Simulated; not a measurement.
## H_C in SiC (F-43m), charge −1

Aim: the structure, spin and electronic states of H_C in SiC (F-43m) with charge −1. The model is a cell of 54 host atoms with 1 C taken out and 1 H put in.

Program: an electronic-structure code. Level of theory: plane-wave PAW DFT, r2SCAN and PBEsol; relaxation and single points of a defect supercell at fixed charge in a uniform background. Results are calculated unless marked as measured.

## Step 1: The starting structure

The cell holds 54 atoms: 27 Si, 26 C and 1 H. Cell: a = 9.242 Å, b = 9.242 Å, c = 9.242 Å, α = 60.0°, β = 60.0°, γ = 60.0°. It derives from SiC (space group F-43m). Nearest the centre at fractional (0.417, 0.417, 0.417): H28 at 0.00 Å, Si45 at 1.89 Å, Si33 at 1.89 Å, Si29 at 1.89 Å, Si27 at 1.89 Å, C34 at 3.08 Å, C30 at 3.08 Å, C46 at 3.08 Å. The cell carries charge −1.

The host's dielectric constants go in as inputs: 7.01 for the electrons alone, 10.34 with the ions, computed on the host (DFPT, PBEsol, on the LDA cell), and a cell off the functional's own equilibrium shifts the ionic part.

The cell's shortest repeat is 9.2 Å.

## Step 2: Relaxing the atoms, r2SCAN

Random displacements of about 0.05 Å break the site symmetry at the start, so that the relaxation can reach a distorted minimum if there is one. Forces are taken on a 2×2×2 shifted mesh. The cell holds 1 electron more than the neutral one, with a uniform background that keeps it neutral on the whole.

Input file qm1.relax/input.yaml:

```yaml
crystal:
  lattice:
    - [0.0, 6.53484224, 6.53484224]
    - [6.53484224, 0.0, 6.53484224]
    - [6.53484224, 6.53484224, 0.0]
  atoms:
    - { symbol: Si, position: [0.0, 0.0, 0.0] }
    - { symbol: C, position: [0.08333333, 0.08333333, 0.08333333] }
    - { symbol: Si, position: [0.0, 0.0, 0.33333333] }
    - { symbol: C, position: [0.08333333, 0.08333333, 0.41666667] }
    - { symbol: Si, position: [0.0, 0.0, 0.66666667] }
    - { symbol: C, position: [0.08333333, 0.08333333, 0.75] }
    - { symbol: Si, position: [0.0, 0.33333333, 0.0] }
    - { symbol: C, position: [0.08333333, 0.41666667, 0.08333333] }
    - { symbol: Si, position: [0.0, 0.33333333, 0.33333333] }
    - { symbol: C, position: [0.08333333, 0.41666667, 0.41666667] }
    - { symbol: Si, position: [0.0, 0.33333333, 0.66666667] }
    - { symbol: C, position: [0.08333333, 0.41666667, 0.75] }
    - { symbol: Si, position: [0.0, 0.66666667, 0.0] }
    - { symbol: C, position: [0.08333333, 0.75, 0.08333333] }
    - { symbol: Si, position: [0.0, 0.66666667, 0.33333333] }
    - { symbol: C, position: [0.08333333, 0.75, 0.41666667] }
    - { symbol: Si, position: [0.0, 0.66666667, 0.66666667] }
    - { symbol: C, position: [0.08333333, 0.75, 0.75] }
    - { symbol: Si, position: [0.33333333, 0.0, 0.0] }
    - { symbol: C, position: [0.41666667, 0.08333333, 0.08333333] }
    - { symbol: Si, position: [0.33333333, 0.0, 0.33333333] }
    - { symbol: C, position: [0.41666667, 0.08333333, 0.41666667] }
    - { symbol: Si, position: [0.33333333, 0.0, 0.66666667] }
    - { symbol: C, position: [0.41666667, 0.08333333, 0.75] }
    - { symbol: Si, position: [0.33333333, 0.33333333, 0.0] }
    - { symbol: C, position: [0.41666667, 0.41666667, 0.08333333] }
    - { symbol: Si, position: [0.33333333, 0.33333333, 0.33333333] }
    - { symbol: H, position: [0.41666667, 0.41666667, 0.41666667] }
    - { symbol: Si, position: [0.33333333, 0.33333333, 0.66666667] }
    - { symbol: C, position: [0.41666667, 0.41666667, 0.75] }
    - { symbol: Si, position: [0.33333333, 0.66666667, 0.0] }
    - { symbol: C, position: [0.41666667, 0.75, 0.08333333] }
    - { symbol: Si, position: [0.33333333, 0.66666667, 0.33333333] }
    - { symbol: C, position: [0.41666667, 0.75, 0.41666667] }
    - { symbol: Si, position: [0.33333333, 0.66666667, 0.66666667] }
    - { symbol: C, position: [0.41666667, 0.75, 0.75] }
    - { symbol: Si, position: [0.66666667, 0.0, 0.0] }
    - { symbol: C, position: [0.75, 0.08333333, 0.08333333] }
    - { symbol: Si, position: [0.66666667, 0.0, 0.33333333] }
    - { symbol: C, position: [0.75, 0.08333333, 0.41666667] }
    - { symbol: Si, position: [0.66666667, 0.0, 0.66666667] }
    - { symbol: C, position: [0.75, 0.08333333, 0.75] }
    - { symbol: Si, position: [0.66666667, 0.33333333, 0.0] }
    - { symbol: C, position: [0.75, 0.41666667, 0.08333333] }
    - { symbol: Si, position: [0.66666667, 0.33333333, 0.33333333] }
    - { symbol: C, position: [0.75, 0.41666667, 0.41666667] }
    - { symbol: Si, position: [0.66666667, 0.33333333, 0.66666667] }
    - { symbol: C, position: [0.75, 0.41666667, 0.75] }
    - { symbol: Si, position: [0.66666667, 0.66666667, 0.0] }
    - { symbol: C, position: [0.75, 0.75, 0.08333333] }
    - { symbol: Si, position: [0.66666667, 0.66666667, 0.33333333] }
    - { symbol: C, position: [0.75, 0.75, 0.41666667] }
    - { symbol: Si, position: [0.66666667, 0.66666667, 0.66666667] }
    - { symbol: C, position: [0.75, 0.75, 0.75] }
  host:
    repeats: [3, 3, 3]
    atoms:
      - { symbol: Si, position: [0.0, 0.0, 0.0] }
      - { symbol: C, position: [0.25, 0.25, 0.25] }
total_charge: -1
basis:
  ecutwfc: 500
  xc_grid: 2
hamiltonian:
  xc: r2scan
kpoints:
  mp_grid: { grid: [2, 2, 2], shift: [0.5, 0.5, 0.5] }
scf:
  occupations: { method: fixed }
  max_iter: 80
output:
  forces: true
  charged_corrections:
    epsilon: 7.01
    static_epsilon: 10.34
    defect_position: [0.416667, 0.416667, 0.416667]
relax:
  f_tol: 0.02
  max_steps: 80
  random_displacement: { amplitude: 0.05, seed: 8309 }
checkpoint:
  write: "../qm1.relax.run"
  compress: false
  write_wavefunctions: true
  write_every: 100000
```

Started as:

```sh
$ dft run input.yaml --threads 4 --pin off --max-ram 7536MiB --backend cpu --events-out ev --progress --plain --runs-dir out
```

Numbers of over 12 decimals in the logs are rounded to 6 here.

The program printed:

```text
[... repeated set-up lines and file paths are left out, and long positions are rounded to six places ...]
Engine: dft, aarch64-unknown-linux-gnu
Pseudopotentials: kind: paw
Pseudopotential: Si, paw, valence charge 4, recommended cutoff 500 eV (meta_gga), Si.paw
Pseudopotential: C, paw, valence charge 4, recommended cutoff 500 eV (meta_gga), C.paw
Pseudopotential: H, paw, valence charge 1, recommended cutoff 500 eV (meta_gga), H.paw
Functional definition: r2SCAN
  parameter k0 = 0.174
  parameter k1 = 0.065
  parameter a1 = 4.9479
  exchange = r2scan_x(k0 = k0, k1 = k1, a1 = a1)
  correlation = r2scan_c
Crystal: 54 atoms, lattice volume = 558.130 Å³
Basis set: ecut = 500 eV, 14163 PW (Γ), exchange–correlation on 144×144×144 points (8 copies of the dense FFT grid, shifted against one another)
Bands: 161, of which v1, the nominal top of the filled ones, is band 107 counted from 1 (106 counted from 0)
Symmetry: 1 space group operations
k-points: 4 of 8 (time reversal used)
Non-local potential: Si, projectors of the file, l = 0: 2, l = 1: 2, l = 2: 2
Non-local potential: C, projectors of the file, l = 0: 2, l = 1: 2, l = 2: 1
Non-local potential: H, projectors of the file, l = 0: 2, l = 1: 1
PAW form: soft (Blöchl's): semilocal exchange-correlation on the pseudo side does not see the compensation charge
PAW frozen core: Si, regenerated for the run's functional (the file was generated under x = pbe(κ = 0.804, μ = 0.219515), c = pbe(β = 0.066725))
PAW frozen core: C, regenerated for the run's functional (the file was generated under x = pbe(κ = 0.804, μ = 0.219515), c = pbe(β = 0.066725))
PAW one-centre angular grid: Si, 302 points (default); XC on 160 Gauss nodes
PAW one-centre angular grid: C, 302 points (default); XC on 239 of its mesh's 2573 points in the sphere
PAW one-centre angular grid: H, 302 points (default); XC on 160 Gauss nodes
Initial density: superposition of atomic densities (neutral atoms scaled as one to the charged cell's electrons: chi_scale 0, normalization atom), corrected by the library's trained network
Initial wavefunctions: pseudopotential atomic-orbital guess
Functional: x = r2scan, c = r2scan; τ floored in thin density (d = 2e-4 eV/Å³)
SCF iter   1: F=—  HF=-23810.203757 eV  |F-HF|=—  |Δ(HF+E_count)|=         —  Δρ=9.67e-3  dr2=1.51e0  dr2_τ=4.88e0  ethr=1.77e-3  ⟨swp⟩=5.0  Hψ=2284  notcnv=0  defer=208
preconditioner: auto → Resta (q_TF=auto, 2.325 Å⁻¹)  ε∞=4.3  [insulator: Δε(μ)=0.130 eV  Ē_g=12.679 eV  n_scr=112 (ndim 8)  ℏωp=23.0 eV  f_vac=0.000  ε∞_Penn≈4.3]
SCF iter   2: F=—  HF=-23811.149095 eV  |F-HF|=—  |Δ(HF+E_count)|=   9.45e-1  Δρ=4.77e-3  dr2=1.16e-1  dr2_τ=7.66e-3  ethr=7.04e-4  ⟨swp⟩=3.8  Hψ=1063  notcnv=0  defer=206
SCF iter   3: F=—  HF=-23811.145629 eV  |F-HF|=—  |Δ(HF+E_count)|=   3.47e-3  Δρ=2.81e-3  dr2=3.95e-2  dr2_τ=5.91e-4  ethr=5.42e-5  ⟨swp⟩=2.8  Hψ=765  notcnv=0  defer=208
SCF iter   4: F=—  HF=-23811.141971 eV  |F-HF|=—  |Δ(HF+E_count)|=   3.66e-3  Δρ=7.65e-4  dr2=1.18e-2  dr2_τ=2.95e-4  ethr=1.85e-5  ⟨swp⟩=3.0  Hψ=789  notcnv=0  defer=208
SCF iter   5: F=—  HF=-23811.140700 eV  |F-HF|=—  |Δ(HF+E_count)|=   1.27e-3  Δρ=2.23e-4  dr2=5.89e-4  dr2_τ=9.72e-6  ethr=5.51e-6  ⟨swp⟩=2.0  Hψ=468  notcnv=0  defer=208
SCF iter   6: F=—  HF=-23811.140478 eV  |F-HF|=—  |Δ(HF+E_count)|=   2.22e-4  Δρ=1.99e-4  dr2=5.44e-4  dr2_τ=1.13e-5  ethr=2.75e-7  ⟨swp⟩=3.0  Hψ=985  notcnv=0  defer=191
SCF iter   7: F=—  HF=-23811.140447 eV  |F-HF|=—  |Δ(HF+E_count)|=   3.13e-5  Δρ=4.41e-5  dr2=2.56e-5  dr2_τ=2.19e-7  ethr=2.54e-7  ⟨swp⟩=2.0  Hψ=460  notcnv=0  defer=191
SCF iter   8: F=-23811.140449 eV  HF=-23811.140450 eV  |F-HF|=4.53e-7  |Δ(HF+E_count)|=   2.59e-6  Δρ=1.16e-5  dr2=1.13e-6  dr2_τ=4.51e-8  ethr=4.67e-9  ⟨swp⟩=4.0  Hψ=1840  notcnv=0
SCF 1 converged in 8 iterations: F = -23811.140449 eV  dr2 = 1.13e-6
  greatest PAW one-centre occupation: 0.667 electrons in one spin orbital (limit 2), on the C atom at site 21 (counted from 0), in its partial waves of l = 0
relax step   1: F+E_penalty+E_count = -23811.14044926 eV  Δ(F+E_penalty+E_count) = +0.000e0 eV  max|allowed force component| = 2.091e0 eV/Å  Δτ_max = 0.0000 Å  (8 SCF iters, dr2 threshold 1.00e-5 eV, accepted)
[... the SCF cycles and remarks between the steps are left out from here to the last step ...]
relax step   2: F+E_penalty+E_count = -23812.37520778 eV  Δ(F+E_penalty+E_count) = -1.235e0 eV  max|allowed force component| = 1.161e0 eV/Å  Δτ_max = 0.0554 Å  (6 SCF iters, dr2 threshold 1.00e-4 eV, accepted)
relax step   3: F+E_penalty+E_count = -23812.93712657 eV  Δ(F+E_penalty+E_count) = -5.619e-1 eV  max|allowed force component| = 8.200e-1 eV/Å  Δτ_max = 0.1350 Å  (5 SCF iters, dr2 threshold 8.43e-5 eV, accepted)
relax step   4: F+E_penalty+E_count = -23813.24666449 eV  Δ(F+E_penalty+E_count) = -3.095e-1 eV  max|allowed force component| = 8.381e-1 eV/Å  Δτ_max = 0.1952 Å  (5 SCF iters, dr2 threshold 1.00e-4 eV, accepted)
relax step   5: F+E_penalty+E_count = -23813.45006640 eV  Δ(F+E_penalty+E_count) = -2.034e-1 eV  max|allowed force component| = 1.382e0 eV/Å  Δτ_max = 0.1952 Å  (5 SCF iters, dr2 threshold 1.00e-4 eV, accepted)
relax step   6: F+E_penalty+E_count = -23813.62010941 eV  Δ(F+E_penalty+E_count) = -1.700e-1 eV  max|allowed force component| = 7.010e-1 eV/Å  Δτ_max = 0.1057 Å  (5 SCF iters, dr2 threshold 1.00e-4 eV, accepted)
relax step   7: F+E_penalty+E_count = -23813.75013886 eV  Δ(F+E_penalty+E_count) = -1.300e-1 eV  max|allowed force component| = 3.976e-1 eV/Å  Δτ_max = 0.1958 Å  (5 SCF iters, dr2 threshold 1.00e-4 eV, accepted)
relax step   8: F+E_penalty+E_count = -23813.81848570 eV  Δ(F+E_penalty+E_count) = -6.835e-2 eV  max|allowed force component| = 5.269e-1 eV/Å  Δτ_max = 0.1333 Å  (4 SCF iters, dr2 threshold 4.07e-5 eV, accepted)
relax step   9: F+E_penalty+E_count = -23813.88797947 eV  Δ(F+E_penalty+E_count) = -6.949e-2 eV  max|allowed force component| = 4.357e-1 eV/Å  Δτ_max = 0.1950 Å  (5 SCF iters, dr2 threshold 8.93e-5 eV, accepted)
relax step  10: F+E_penalty+E_count = -23813.92968114 eV  Δ(F+E_penalty+E_count) = -4.170e-2 eV  max|allowed force component| = 3.183e-1 eV/Å  Δτ_max = 0.0499 Å  (4 SCF iters, dr2 threshold 1.00e-4 eV, accepted)
relax step  11: F+E_penalty+E_count = -23813.95357944 eV  Δ(F+E_penalty+E_count) = -2.390e-2 eV  max|allowed force component| = 2.443e-1 eV/Å  Δτ_max = 0.1146 Å  (5 SCF iters, dr2 threshold 5.40e-5 eV, accepted)
relax step  12: F+E_penalty+E_count = -23813.96430836 eV  Δ(F+E_penalty+E_count) = -1.073e-2 eV  max|allowed force component| = 9.795e-2 eV/Å  Δτ_max = 0.0199 Å  (4 SCF iters, dr2 threshold 3.18e-5 eV, accepted)
relax step  13: F+E_penalty+E_count = -23813.95922681 eV  Δ(F+E_penalty+E_count) = +5.082e-3 eV  max|allowed force component| = 1.746e-1 eV/Å  Δτ_max = 0.0291 Å  (5 SCF iters, dr2 threshold 1.54e-6 eV, rejected (line search))
relax step  14: F+E_penalty+E_count = -23813.96643206 eV  Δ(F+E_penalty+E_count) = -2.124e-3 eV  max|allowed force component| = 3.002e-2 eV/Å  Δτ_max = 0.0142 Å  (6 SCF iters, accepted)
relax step  15: F+E_penalty+E_count = -23813.96685818 eV  Δ(F+E_penalty+E_count) = -4.261e-4 eV  max|allowed force component| = 2.088e-2 eV/Å  Δτ_max = 0.0105 Å  (5 SCF iters, accepted)
SCF iter   1: F=—  HF=-23813.967349 eV  |F-HF|=—  |Δ(HF+E_count)|=         —  Δρ=3.16e-4  dr2=5.79e-4  dr2_τ=2.95e-4  ethr=1.79e-6  ⟨swp⟩=5.0  Hψ=1283  notcnv=0  defer=208
SCF iter   2: F=—  HF=-23813.967305 eV  |F-HF|=—  |Δ(HF+E_count)|=   4.33e-5  Δρ=1.69e-4  dr2=1.31e-4  dr2_τ=2.25e-6  ethr=2.71e-7  ⟨swp⟩=2.0  Hψ=682  notcnv=0  defer=207
SCF iter   3: F=—  HF=-23813.967337 eV  |F-HF|=—  |Δ(HF+E_count)|=   3.12e-5  Δρ=4.03e-5  dr2=9.57e-6  dr2_τ=1.18e-6  ethr=6.10e-8  ⟨swp⟩=2.0  Hψ=777  notcnv=0  defer=191
SCF iter   4: F=—  HF=-23813.967052 eV  |F-HF|=—  |Δ(HF+E_count)|=   2.85e-4  Δρ=8.72e-6  dr2=3.45e-7  dr2_τ=1.01e-8  ethr=4.47e-9  ⟨swp⟩=2.0  Hψ=811  notcnv=0  defer=191
SCF iter   5: F=-23813.967052 eV  HF=-23813.967052 eV  |F-HF|=3.58e-9  |Δ(HF+E_count)|=   2.31e-7  Δρ=1.95e-6  dr2=1.90e-8  dr2_τ=2.07e-9  ethr=4.67e-11  ⟨swp⟩=5.0  Hψ=1937  notcnv=0
SCF 16 converged in 5 iterations: F = -23813.967052 eV  dr2 = 1.90e-8
relax step  16: F+E_penalty+E_count = -23813.96705220 eV  Δ(F+E_penalty+E_count) = -1.940e-4 eV  max|allowed force component| = 1.002e-2 eV/Å  Δτ_max = 0.0053 Å  (5 SCF iters, accepted)
NSCF: frozen V_eff on 4 k-points
the band table was solved once a step of the walk had ended and its energy, with any forces and stress, was formed, with the checks that follow a solve (3610 applications of the Hamiltonian). They found nothing against the state; [...]
iter 1 solved again at ethr=8.89e-12 eV; its pass at ethr=3.10e-3 eV (dr2=1.90e-8 eV) is discarded
SCF iter   1: F=—  HF=-23813.967052 eV  |F-HF|=—  |Δ(HF+E_count)|=         —  Δρ=1.95e-6  dr2=1.90e-8  dr2_τ=2.07e-9  ethr=8.89e-12  ⟨swp⟩=1.0  Hψ=1800  notcnv=0
SCF iter   2: F=-23813.967052 eV  HF=-23813.967052 eV  |F-HF|=3.78e-9  |Δ(HF+E_count)|=   5.36e-9  Δρ=1.06e-6  dr2=4.88e-9  dr2_τ=1.47e-10  ethr=8.88e-12  ⟨swp⟩=3.0  Hψ=1451  notcnv=0
SCF 17 converged in 2 iterations: F = -23813.967052 eV  dr2 = 4.88e-9
NSCF: frozen V_eff on 4 k-points
the band table was solved once a step of the walk had ended and its energy, with any forces and stress, was formed, with the checks that follow a solve (2333 applications of the Hamiltonian). They found nothing against the state; [...]
SCF converged after 2 iterations
Free energy (F): -23813.967052 eV
Harris-Foulkes:  -23813.967052 eV  (|F-HF|=3.78e-9)
Internal energy: -23813.967052 eV  (E = F + TS)
E sigma→0 (E₀):  -23813.967052 eV
Fermi energy:    11.328466 eV
--- Per-component energies (eV) ---
  E_band       = 669.787100
  E_kinetic    = 3607.546749
  E_local      = -2784.240455  (includes V_loc(G=0)·N_el)
  E_nonlocal   = 1340.443801
  E_hartree    = 880.049698
  E_xc         = -2705.773793
  E_vxc        = -3161.968189  (∫ρ·V_xc dr)
  E_paw        = -16647.636269  (= ΣΔE_a)
  E_vpaw       = -240.750263  (= ΣTr[D̂ρ^β])
  E_aug_tail   = -0.000255  (compensation charges beyond the density's cutoff)
  E_vtau       = 148.656263  (kinetic-family band-sum trace: ∫τ·v_τ [+ j·A + Jᵃ·Aᵃ] dr)
  E_ewald      = -7501.648720
  E_core_change = -2.707808  (= ΣΔE_core)
  E_smearing   = -0.000000  (= −TS)
  E_closure    = 0.000000  (closes the sum)
  E_deformation_potential = -17.926872  (in the stress; not in F)
  Σ components = -23813.967052   (vs F -23813.967052, Δ=0.00e0)
--- Forces (eV/Å), atoms counted from 1 ---
  atom   1  Si     0.00133074    -0.00246717    -0.00064286
  atom   2  C      0.00127035     0.00012000     0.00047374
  [... 24 atoms left out ...]
  atom  27  Si    -0.00052185    -0.01001946    -0.01002157
  atom  28  H      0.00074358     0.00590640     0.00256538
  atom  29  Si     0.00563457    -0.00725561    -0.00531093
  atom  30  C     -0.00981620    -0.00661529    -0.00428829
  [... 2 atoms left out ...]
  atom  33  Si     0.00417540     0.00815080     0.00685165
  atom  34  C     -0.00165446    -0.00096525    -0.00408925
  [... 5 atoms left out ...]
  atom  40  C      0.00557302     0.00675051    -0.00439252
  [... 3 atoms left out ...]
  atom  44  C      0.00137844    -0.00684882     0.00098463
  atom  45  Si    -0.00270879     0.00719465     0.00417682
  atom  46  C     -0.00234440     0.00168752    -0.00249850
  [... 8 atoms left out ...]
  max |Σ_I F_I| component: 7.24e-3 eV/Å
--- Charged-cell corrections in eV (Makov–Payne, q = -1.000 e, ε = 10.340) ---
  F (periodic)     = -23813.967052  (uncorrected; the corrections below are reported, never added to it)
  E_corr1          = +0.244266  (monopole, q²α_M/2εL)
  F Makov-Payne    = -23813.722787  (F + E_corr1; no measured alignment; for a localised charge, not one spread in a band: unchecked)
  no potential alignment in this run, which stands beside a crystal: run the host's input off dft write-host-input, and read the two finished runs by dft place-levels (neither reads a slab, a wire or a sheet, whose cell leaves a vacuum)
--- Band table (eV) ---
  k-point 0: bands = ["-6.7872", "-5.6943", "-5.0389", "-5.0251", [... 153 left out ...] "17.7789", "17.8876", "18.0383", "18.2298"]
  k-point 1: bands = ["-6.4211", "-6.0612", "-5.6848", "-5.3648", [... 153 left out ...] "17.7763", "17.8384", "17.9562", "17.9894"]
  [... further k-points left out ...]
--- Relaxed structure (16 steps of the walk, 15 accepted, 0 SCFs on fresh bases) ---
  F+E_penalty+E_count = -23813.96705220 eV   max|allowed force component| = 1.002e-2 eV/Å
  atoms:
    - { symbol: Si, position: [-0.000223, 0.001456, -0.000451] }
    - { symbol: C, position: [0.084992, 0.083628, 0.081782] }
    [... 24 atoms left out ...]
    - { symbol: Si, position: [0.329344, 0.332450, 0.329711] }
    - { symbol: H, position: [0.490435, 0.344098, 0.341616] }
    - { symbol: Si, position: [0.331883, 0.357832, 0.646528] }
    - { symbol: C, position: [0.415578, 0.421832, 0.748996] }
    [... 2 atoms left out ...]
    - { symbol: Si, position: [0.330996, 0.648282, 0.355963] }
    - { symbol: C, position: [0.415414, 0.750709, 0.419751] }
    [... 5 atoms left out ...]
    - { symbol: C, position: [0.755312, 0.080408, 0.415439] }
    [... 3 atoms left out ...]
    - { symbol: C, position: [0.755175, 0.417296, 0.078765] }
    - { symbol: Si, position: [0.675035, 0.332045, 0.330664] }
    - { symbol: C, position: [0.753780, 0.417918, 0.415936] }
    [... 8 atoms left out ...]
```

Run time: 5.1 min. Hardware: 4 threads of Arm Neoverse V1, shared host; peak memory 2.7 GiB.

The steps of the relaxation:

```
step  energy less that of the first step (eV)  largest force component (eV/Å)
   1                                   0.0000                          2.0914
   2                                  -1.2348                          1.1610
   3                                  -1.7967                          0.8200
   4                                  -2.1062                          0.8381
   5                                  -2.3096                          1.3823
   6                                  -2.4797                          0.7010
   7                                  -2.6097                          0.3976
   8                                  -2.6780                          0.5269
   9                                  -2.7475                          0.4357
  10                                  -2.7892                          0.3183
  11                                  -2.8131                          0.2443
  12                                  -2.8239                          0.0979
  13                                  -2.8188                          0.1746
  14                                  -2.8260                          0.0300
  15                                  -2.8264                          0.0209
  16                                  -2.8266                          0.0100
```

Relaxation step 13 was tried and not accepted.

The atoms that moved most (Å, from the sites as typed, ahead of the random displacement, the mean shift of all atoms taken out):

```
atom      dx      dy      dz  length
 H28  -0.956  -0.003   0.001   0.956
Si33   0.037   0.138  -0.143   0.202
Si29   0.038  -0.136   0.143   0.201
 C32   0.017   0.061  -0.061   0.088
 C24   0.017  -0.061   0.061   0.088
Si27  -0.020  -0.044  -0.039   0.062
Si45  -0.017   0.043   0.039   0.060
 C54   0.057  -0.007  -0.008   0.058
```

The largest force component ends at 0.0100 eV/Å, within the tolerance of 0.02 eV/Å. The energy fell by 2.83 eV, counted from the randomly displaced start.

Neighbours of H28 at the end:

```
atom  distance (Å)
Si27         1.605
Si45         1.607
Si33         2.475
Si29         2.479
 C44         2.532
 C26         2.534
 C22         2.534
 C40         2.537
```

(Continued in part 2 of 2.)

[Logs are printed without paths, hosts, clocks, repeated set-up lines and the standing remarks that a program may print on its own settings, such as how far it seeks lower states.]

[Hosts, paths, dates, database ids (printed as entryN), source tags and the programs' standing remarks are cut or masked in the printed files.]

[A defect's name tells the site on which it was built; relaxed atoms can leave that site.]

[For some hosts the program warned that the k-mesh of the response run may be too coarse for force constants and the static dielectric constant; such warnings are not shown here.]
